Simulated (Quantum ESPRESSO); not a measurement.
# BP (F-43m): zone-centre phonons, part 2 of 2

Aim: the zone-centre modes of BP (F-43m).

Quantum ESPRESSO 7.5; DFT LDA, scalar-relativistic, plane waves, JTH PAW pseudopotentials.

So far. Step 2 (A probe with smearing): A gap of 1.3 eV opens on this mesh, so the crystal is taken as an insulator; the start stands at -5.2 GPa. Step 4 (Ground state): The cell stands at -0.033 GPa, close enough for phonons. The relaxed cell has a = 4.490 Å (conventional setting).

## (5) Zone-centre response

At q = 0 one unit cell holds all displacements; symmetry groups them into irreducible representations that are solved one by one. The response to a field gives ε∞ and the Born charges, which polar modes need.

ph.in

```
phonons
&inputph
   prefix = 'x'
   outdir = './tmp'
   fildyn = 'g.dyn'
   tr2_ph = 1.0d-18
   epsil = .true.
/
0.000000000000 0.000000000000 0.000000000000
```

On the command line:

```bash
> OMP_NUM_THREADS=1 mpirun -n 4 ph.x -nk 4 -in ph.in > ph.out
```

What it wrote:

```text
[banners, grids, parts of the stress and lines that vanish by symmetry left out]
[banner, memory and clock lines left out]
Program PHONON v.7.5

     ./tmp/x.save/

     file B.upf: wavefunction(s)  2S 0S 2P 0P renormalized
     file P.upf: wavefunction(s)  0S 0P renormalized

     IMPORTANT: XC functional enforced from input :
     Exchange-correlation= PW
                           (   1   4   0   0   0   0   0)
     Any further DFT definition will be discarded
     Please, verify this is what you really want

     G-vector sticks info

     negative rho (up, down):  7.998E-04 0.000E+00
     Reading collected, re-writing distributed wavefunctions in ./tmp/

     Number and degeneracy of irreps per q-point
       N         xq(1)         xq(2)         xq(3)   N irreps
       1   0.000000000   0.000000000   0.000000000       2
        3   3

     Calculation of q =    0.0000000   0.0000000   0.0000000

     phonons

     bravais-lattice index     =            2
     lattice parameter (alat)  =       8.4841  a.u.
     unit-cell volume          =     152.6726 (a.u.)^3
     number of atoms/cell      =            2
     number of atomic types    =            2
     kinetic-energy cut-off    =      50.0000  Ry
     charge density cut-off    =     400.0000  Ry
     convergence threshold     =      1.0E-18
     beta                      =       0.7000
     number of iterations used =            4
     Exchange-correlation= PW
                           (   1   4   0   0   0   0   0)

     celldm(1)=    8.48412  celldm(2)=    0.00000  celldm(3)=    0.00000
     celldm(4)=    0.00000  celldm(5)=    0.00000  celldm(6)=    0.00000

     crystal axes: (cart. coord. in units of alat)
               a(1) = ( -0.5000  0.0000  0.5000 )
               a(2) = (  0.0000  0.5000  0.5000 )
               a(3) = ( -0.5000  0.5000  0.0000 )

     reciprocal axes: (cart. coord. in units 2 pi/alat)
               b(1) = ( -1.0000 -1.0000  1.0000 )
               b(2) = (  1.0000  1.0000  1.0000 )
               b(3) = ( -1.0000  1.0000 -1.0000 )

     Atoms inside the unit cell:

     Cartesian axes

     site n.  atom      mass           positions (alat units)
        1  B      10.8100   tau(    1) = (    0.00000    0.00000    0.00000  )
        2  P      30.9738   tau(    2) = (   -0.25000    0.25000    0.25000  )

     Computing dynamical matrix for
                    q = (   0.0000000   0.0000000   0.0000000 )

     25 Sym.Ops. (with q -> -q+G )

     G cutoff =  729.3136  (  20539 G-vectors)     FFT grid: ( 40, 40, 40)
     G cutoff =  364.6568  (   7391 G-vectors)  smooth grid: ( 27, 27, 27)
     number of k points=    72
                       cart. coord. in units 2pi/alat
        k(    1) = (   0.0000000   0.0000000   0.0000000), wk =   0.0011574
        k(    2) = (  -0.0833333   0.0833333  -0.0833333), wk =   0.0092593
        k(    3) = (  -0.1666667   0.1666667  -0.1666667), wk =   0.0092593
        [... further k-points left out ...]

     PseudoPot. # 1 for B  read from file:
     ./pseudo/B.upf
     Pseudo is Projector augmented-wave + core cor, Zval =  3.0
     Shape of augmentation charge: SINC**2
     Using radial grid of  906 points,  4 beta functions with:
                l(1) =   0
                l(2) =   0
                l(3) =   1
                l(4) =   1
     Q(r) pseudized with 0 coefficients

     PseudoPot. # 2 for P  read from file:
     ./pseudo/P.upf
     Pseudo is Projector augmented-wave + core cor, Zval =  5.0
     Shape of augmentation charge: SINC**2
     Using radial grid of  994 points,  4 beta functions with:
                l(1) =   0
                l(2) =   0
                l(3) =   1
                l(4) =   1
     Q(r) pseudized with 0 coefficients

     Mode symmetry, T_d (-43m)  point group:

     Electric field:
     Dielectric constant
     Born effective charges as d Force / d E

     Atomic displacements:
     There are    2 irreducible representations

     Representation     1      3 modes -  To be done

     Representation     2      3 modes -  To be done

     Alpha used in Ewald sum =   2.8000

     negative rho (up, down):  7.998E-04 0.000E+00

     Electric Fields Calculation

      iter #   1   av.it.:   5.7
      thresh= 1.000E-02 alpha_mix =  0.700 |ddv_scf|^2 =  4.417E-08

      iter #   2   av.it.:  10.7
      thresh= 2.102E-05 alpha_mix =  0.700 |ddv_scf|^2 =  8.564E-10

      iter #   3   av.it.:  10.7
      thresh= 2.926E-06 alpha_mix =  0.700 |ddv_scf|^2 =  1.983E-11

      iter #   4   av.it.:  10.8
      thresh= 4.453E-07 alpha_mix =  0.700 |ddv_scf|^2 =  1.092E-13

      iter #   5   av.it.:  10.4
      thresh= 3.304E-08 alpha_mix =  0.700 |ddv_scf|^2 =  4.662E-15

      iter #   6   av.it.:  10.3
      thresh= 6.828E-09 alpha_mix =  0.700 |ddv_scf|^2 =  9.586E-18

      iter #   7   av.it.:  10.5
      thresh= 3.096E-10 alpha_mix =  0.700 |ddv_scf|^2 =  2.828E-19

     End of electric fields calculation

          Dielectric constant in cartesian axis

          (       9.214444716      -0.000000000       0.000000000 )
          (      -0.000000000       9.214444716       0.000000000 )
          (       0.000000000      -0.000000000       9.214444716 )

          Effective charges (d Force / dE) in cartesian axis without acoustic sum rule applied (asr)

           atom    1  B     Mean Z*:       -0.63325
      Ex  (       -0.63325       -0.00000       -0.00000 )
      Ey  (        0.00000       -0.63325        0.00000 )
      Ez  (       -0.00000        0.00000       -0.63325 )
           atom    2  P     Mean Z*:        0.62948
      Ex  (        0.62948        0.00000       -0.00000 )
      Ey  (        0.00000        0.62948       -0.00000 )
      Ez  (       -0.00000       -0.00000        0.62948 )

          Effective charges Sum: Mean:       -0.00377
             -0.00377        0.00000       -0.00000
              0.00000       -0.00377       -0.00000
             -0.00000       -0.00000       -0.00377

          Effective charges (d Force / dE) in cartesian axis with asr applied:
           atom    1  B     Mean Z*:       -0.63136
      E*x (       -0.63136       -0.00000        0.00000 )
      E*y (       -0.00000       -0.63136        0.00000 )
      E*z (        0.00000        0.00000       -0.63136 )
           atom    2  P     Mean Z*:        0.63136
      E*x (        0.63136        0.00000       -0.00000 )
      E*y (        0.00000        0.63136       -0.00000 )
      E*z (       -0.00000       -0.00000        0.63136 )

     Representation #   1 modes #   1   2   3

     Self-consistent Calculation

      iter #   1   av.it.:   5.5
      thresh= 1.000E-02 alpha_mix =  0.700 |ddv_scf|^2 =  2.619E-08

      iter #   2   av.it.:  10.7
      thresh= 1.618E-05 alpha_mix =  0.700 |ddv_scf|^2 =  4.862E-10

      iter #   3   av.it.:  10.7
      thresh= 2.205E-06 alpha_mix =  0.700 |ddv_scf|^2 =  2.861E-11

      iter #   4   av.it.:  10.7
      thresh= 5.349E-07 alpha_mix =  0.700 |ddv_scf|^2 =  9.873E-14

      iter #   5   av.it.:  10.4
      thresh= 3.142E-08 alpha_mix =  0.700 |ddv_scf|^2 =  4.403E-15

      iter #   6   av.it.:  10.4
      thresh= 6.636E-09 alpha_mix =  0.700 |ddv_scf|^2 =  1.320E-17

      iter #   7   av.it.:  10.6
      thresh= 3.633E-10 alpha_mix =  0.700 |ddv_scf|^2 =  4.760E-19

     End of self-consistent calculation

     Convergence has been achieved

     Representation #   2 modes #   4   5   6

     Self-consistent Calculation

      iter #   1   av.it.:   5.4
      thresh= 1.000E-02 alpha_mix =  0.700 |ddv_scf|^2 =  3.178E-08

      iter #   2   av.it.:  11.0
      thresh= 1.783E-05 alpha_mix =  0.700 |ddv_scf|^2 =  5.600E-11

      iter #   3   av.it.:  11.0
      thresh= 7.483E-07 alpha_mix =  0.700 |ddv_scf|^2 =  1.216E-12

      iter #   4   av.it.:  11.0
      thresh= 1.103E-07 alpha_mix =  0.700 |ddv_scf|^2 =  3.572E-14

      iter #   5   av.it.:  11.0
      thresh= 1.890E-08 alpha_mix =  0.700 |ddv_scf|^2 =  2.371E-16

      iter #   6   av.it.:  11.0
      thresh= 1.540E-09 alpha_mix =  0.700 |ddv_scf|^2 =  2.849E-19

     End of self-consistent calculation

     Convergence has been achieved

     Number of q in the star =    1
     List of q in the star:
          1   0.000000000   0.000000000   0.000000000

          Dielectric constant in cartesian axis

          (       9.214444716      -0.000000000       0.000000000 )
          (      -0.000000000       9.214444716       0.000000000 )
          (       0.000000000      -0.000000000       9.214444716 )

          Effective charges (d Force / dE) in cartesian axis without acoustic sum rule applied (asr)

           atom    1  B     Mean Z*:       -0.63325
      Ex  (       -0.63325       -0.00000       -0.00000 )
      Ey  (        0.00000       -0.63325        0.00000 )
      Ez  (       -0.00000        0.00000       -0.63325 )
           atom    2  P     Mean Z*:        0.62948
      Ex  (        0.62948        0.00000       -0.00000 )
      Ey  (        0.00000        0.62948       -0.00000 )
      Ez  (       -0.00000       -0.00000        0.62948 )

          Effective charges Sum: Mean:       -0.00377
             -0.00377        0.00000       -0.00000
              0.00000       -0.00377       -0.00000
             -0.00000       -0.00000       -0.00377

          Effective charges (d Force / dE) in cartesian axis with asr applied:
           atom    1  B     Mean Z*:       -0.63136
      E*x (       -0.63136       -0.00000        0.00000 )
      E*y (       -0.00000       -0.63136        0.00000 )
      E*z (        0.00000        0.00000       -0.63136 )
           atom    2  P     Mean Z*:        0.63136
      E*x (        0.63136        0.00000       -0.00000 )
      E*y (        0.00000        0.63136       -0.00000 )
      E*z (       -0.00000       -0.00000        0.63136 )

     Diagonalizing the dynamical matrix

     q = (    0.000000000   0.000000000   0.000000000 )

 **************************************************************************
     freq (    1) =      -0.009832 [THz] =      -0.327967 [cm-1]
     freq (    2) =      -0.009832 [THz] =      -0.327967 [cm-1]
     freq (    3) =      -0.009832 [THz] =      -0.327967 [cm-1]
     freq (    4) =      24.623975 [THz] =     821.367384 [cm-1]
     freq (    5) =      24.623975 [THz] =     821.367384 [cm-1]
     freq (    6) =      24.623975 [THz] =     821.367384 [cm-1]
 **************************************************************************

     Mode symmetry, T_d (-43m)  point group:

     freq (   1-   3) =         -0.3  [cm-1]   --> T_2  G_15 P_4   I+R
     freq (   4-   6) =        821.4  [cm-1]   --> T_2  G_15 P_4   I+R
```

Elapsed: 34 s, on 4 MPI ranks of Arm Neoverse V1, shared host; 2.3 min of CPU time.

Read from the output:

```yaml
miss_of_the_charge_sum_rule: 0.003770 e
largest_acoustic_frequency_at_the_zone_centre_before_the_sum_rule: -0.33 cm⁻¹
highest_optical_zone_centre_mode_no_lo_to_term: 821.4 cm⁻¹
lowest_optical_zone_centre_mode: 821.4 cm⁻¹
mean_high_frequency_dielectric_constant: 9.214
largest_born_charge_in_size_third_of_the_trace: 0.6332 e
```

Born charge (rows field, columns displacement), before the sum rule (e), principal values of the symmetric part by kind of site:

```tsv
atom	atoms with these values	low	middle	high	mean
B1	1	-0.6332	-0.6332	-0.6332	-0.6332
P2	1	0.6295	0.6295	0.6295	0.6295
```

In full for P2:

```
0.6295 0.0000 0.0000
0.0000 0.6295 0.0000
0.0000 0.0000 0.6295
```

High-frequency dielectric tensor:

```
9.21 0.00 0.00
0.00 9.21 0.00
0.00 0.00 9.21
```

The acoustic modes at Γ come out as far as 0.3 cm⁻¹ from zero, where they should vanish, a small numerical error; the Born charges miss their sum rule by 0.0038 e, which is good.

## (6) Zone-centre analysis

A rigid shift of the crystal must cost nothing, but grids and finite bases break this; the acoustic sum rule is imposed before the matrix is diagonalised again. With Born charges the intensities follow, and the static dielectric tensor.

dynmat.in

```
&input
   fildyn = 'g.dyn'
   asr = 'simple'
   fileig = 'dynmat.eig'
   lperm = .true.
/
```

On the command line:

```bash
> dynmat.x -in dynmat.in > dynmat.out
```

What it wrote:

```text
[banner, memory and clock lines left out]
Program DYNMAT v.7.5

     Reading Dynamical Matrix from file g.dyn
     ...Force constants read
     ...epsilon and Z* read
     A direction for q was not specified:TO-LO splitting will be absent

     Polarizability (A^3 units)
     multiply by 0.267512 for Clausius-Mossotti correction
        14.788797   -0.000000    0.000000
        -0.000000   14.788797   -0.000000
         0.000000    0.000000   14.788797

     IR activities are in (D/A)^2/amu units

# mode   [cm-1]    [THz]      IR
    1      0.00    0.0000    0.0000
    2      0.00    0.0000    0.0000
    3      0.00    0.0000    0.0000
    4    821.37   24.6240    1.1477
    5    821.37   24.6240    1.1477
    6    821.37   24.6240    1.1477

Electronic dielectric permittivity tensor (relative, adimensional)
         9.214445   -0.000000    0.000000
        -0.000000    9.214445   -0.000000
         0.000000    0.000000    9.214445

 ... with zone-center polar mode contributions
         9.374816    0.000000    0.000000
         0.000000    9.374816    0.000000
         0.000000    0.000000    9.374816
```

Run time: 0.45 s. Hardware: 1 thread.

Read from the output:

```yaml
mean_static_dielectric_constant: 9.375
```

Unit eigenvectors of the mass-weighted matrix after the sum rule; no LO-TO term. The modes at Γ (shares of kinetic energy by element, %):

```tsv
mode	frequency (cm⁻¹)	symmetry	B %	P %
1	0.0	acoustic	26	74
2	0.0	acoustic	26	74
3	0.0	acoustic	26	74
4	821.4	T2	74	26
5	821.4	T2	74	26
6	821.4	T2	74	26
```

Displacements in mode 5 (821.4 cm⁻¹), the largest set to 1:
```
B1   0.00  0.00  1.00
P2   0.00  0.00 -0.35
```

Degenerate modes summed, no LO-TO term. Lines of the infrared spectrum (strongest = 100):

```tsv
position (cm⁻¹)	lines merged	label	IR intensity, relative
821	3	T2	100
```

Static dielectric tensor (ions relaxed, fixed cell):

```
9.37 0.00 0.00
0.00 9.37 0.00
0.00 0.00 9.37
```

The rule moves no optical mode by more than 0.1 cm⁻¹.

## (7) Modes along a direction of q (1 0 0)

A longitudinal polar mode sets up a macroscopic field that stiffens it; the term hangs on the direction from which q goes to zero.

dynmat.in

```
&input
   fildyn = 'g.dyn'
   asr = 'simple'
   fileig = 'dynmat.eig'
   q(1) = 1.0
   q(2) = 0.0
   q(3) = 0.0
/
```

On the command line:

```bash
> dynmat.x -in dynmat.in > dynmat.out
```

What it wrote:

```text
[banner, memory and clock lines left out]
Program DYNMAT v.7.5

     Reading Dynamical Matrix from file g.dyn
     ...Force constants read
     ...epsilon and Z* read

     Polarizability (A^3 units)
     multiply by 0.267512 for Clausius-Mossotti correction
        14.788797   -0.000000    0.000000
        -0.000000   14.788797   -0.000000
         0.000000    0.000000   14.788797

     IR activities are in (D/A)^2/amu units

# mode   [cm-1]    [THz]      IR
    1      0.00    0.0000    0.0000
    2      0.00    0.0000    0.0000
    3      0.00    0.0000    0.0000
    4    821.37   24.6240    1.1477
    5    821.37   24.6240    1.1477
    6    828.48   24.8373    1.1477
```

It took 0.45 s on 1 thread.

This step gave:

```yaml
highest_mode_moved_by_the_lo_to_term: 828.5 cm⁻¹
```

Zone-centre frequencies as printed; negative means imaginary. Modes:

```tsv
mode	frequency (cm⁻¹)
1	0
2	0
3	0
4	821.4
5	821.4
6	828.5
```

The field moves one mode, from 821 to 828 cm⁻¹; the others stay.

## (8) Outcome

```yaml
space_group_after_relaxation: F-43m
volume_per_atom: 11.3 Å³
gap_on_the_k_mesh: 1.14 eV
highest_optical_zone_centre_mode_no_lo_to_term: 821.4 cm⁻¹
highest_mode_moved_by_the_lo_to_term: 828.5 cm⁻¹
mean_high_frequency_dielectric_constant: 9.21
largest_born_charge_in_size_third_of_the_trace: 0.633 e
mean_static_dielectric_constant: 9.37
imaginary_optical_modes_at_the_zone_centre_no_q_mesh_in_this_session: none
```

**Reading.** At the LDA level the optical modes of BP (F-43m) at the zone centre (no LO-TO term) lie at 821 cm⁻¹. Along the directions run, the highest mode that the macroscopic field moves lies at 828 cm⁻¹. Lattice motion raises the mean dielectric constant from 9.214 to 9.375. The Lyddane-Sachs-Teller relation holds: (ωLO/ωTO)² is 1.02 and ε₀/ε∞ is 1.02. These are harmonic frequencies at zero temperature: anharmonic shifts and linewidths and thermal expansion are left out.

Calculation against experiment:

| quantity | measured | LDA JTH, Quantum ESPRESSO |
| --- | --- | --- |
| lattice constant a (Å) | 4.5383 | 4.490 (-1.1 %) |
| Raman mode, TO at Gamma (T2), ambient … (cm⁻¹) | 794 | 821 (+3.5 %) |

Measured values from arxiv:1906.04101 (2019) and arxiv:1505.05714 (2015).

How well it matches: The lattice constant a is off by -1.1 %: fair agreement. The Raman mode is off by +3.5 %: fair agreement. The grades are ours: good and fair within 0.7 and 1.5 % for the lattice constant a and 3 and 7 % for the Raman mode. For lattice constants and Raman mode the calculation has a static lattice, without zero-point motion or thermal expansion (measured at up to 300 K).

[Host names and launcher messages were left out of these logs when they were recorded.]

[Logs are printed without paths, hosts, clocks, repeated set-up lines and the standing remarks that a program may print on its own settings, such as how far it seeks lower states.]

[Hosts, paths, dates, database ids (printed as entryN), source tags and the programs' standing remarks are cut or masked in the printed files.]
